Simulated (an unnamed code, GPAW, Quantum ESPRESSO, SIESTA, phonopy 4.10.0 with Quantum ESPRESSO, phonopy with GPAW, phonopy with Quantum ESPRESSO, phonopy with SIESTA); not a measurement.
## RbCl: heat capacity C_V against temperature, fitted and tested on a withheld row

System: RbCl, 1 Rb and 1 Cl in the cell, space group Pm-3m. Cell as run: a = 3.783, b = 3.783, c = 3.783 Å, angles 90.0, 90.0, 90.0°, 2 atoms.

Method: DFT LDA, plane waves, GBRV ultrasoft pseudopotentials (phonopy 4.10.0 with Quantum ESPRESSO 7.5). Settings shared by all rows: X LDA, P GBRV ultrasoft, cutoff 40 Ry, smearing width 0.002 Ry, 3×3×3 k-mesh, own relaxed cell on, 2×2×2 supercell, displacement 0.02 Å, n displaced cells 2. These are harmonic frequencies at zero temperature: anharmonic shifts and linewidths and thermal expansion are left out. The q mesh stands for a supercell only 7.6 Å across, so branches between the solved wavevectors are rough. The structure comes from a database and need not be the phase that is stable at ambient conditions.

Harmonic thermodynamic functions per atom, summed by phonopy over a mesh off the zone centre; melting is ignored.

Computed values, one withheld:

```tsv
temperature (K)	heat capacity C_V (J/mol-atom/K)
0	0.00
50	13.20
100	20.72
200	23.76
300	?
400	24.64
500	24.75
600	24.81
700	24.84
800	24.87
900	24.88
1000	24.89
```

**Question.** Choose a law, fit it, and give the withheld heat capacity C_V (temperature = 300 K).

**Law.** At high temperature the harmonic heat capacity approaches 3R as C_V = 3R (1 − Θ²/20T² + b/T⁴), a parabola in 1/T², with Θ the second-moment Debye temperature. Only rows above 0.85 × 3R are used. In symbols, C_V = c0 + c1 w + c2 w², w = 10⁴/T², with heat capacity C_V in J/mol-atom/K.

**Fit.** Least squares on 8 rows gives c0 = 24.9406, c1 = -4.8038 and c2 = 0.32541.

```tsv
temperature (K)	w	computed	fit	computed − fit
200	0.25	23.76	23.760	0.000
400	0.0625	24.64	24.642	-0.002
500	0.04	24.75	24.749	0.001
600	0.027778	24.81	24.807	0.003
700	0.020408	24.84	24.843	-0.003
800	0.015625	24.87	24.866	0.004
900	0.012346	24.88	24.881	-0.001
1000	0.01	24.89	24.893	-0.003
```

The intercept, 24.94, stands against 3R = 24.94 J/(mol K). From the linear term, Θ = √(−20 × 10⁴ c1 / c0) = 196 K.

**Prediction.** At temperature = 300 K, w = 0.11111, so the law predicts 24.411 J/mol-atom/K. The computed value is 24.41 J/mol-atom/K, within one unit of its last digit of the prediction. The row lies between fitted rows, so this is an interpolation. The miss is of the size of the rounding of the printed values.

The run (Quantum ESPRESSO, forces on displaced supercells, LDA, RbCl, 2 atoms in the unit cell, k-mesh 3×3×3, supercell 2×2×2) took 2.2 min on 4 threads of Arm Neoverse V2, shared host.

[Host names and launcher messages were left out of these logs when they were recorded.]

[Logs are printed without paths, hosts, clocks, repeated set-up lines and the standing remarks that a program may print on its own settings, such as how far it seeks lower states.]

[Hosts, paths, dates, database ids (printed as entryN), source tags and the programs' standing remarks are cut or masked in the printed files.]
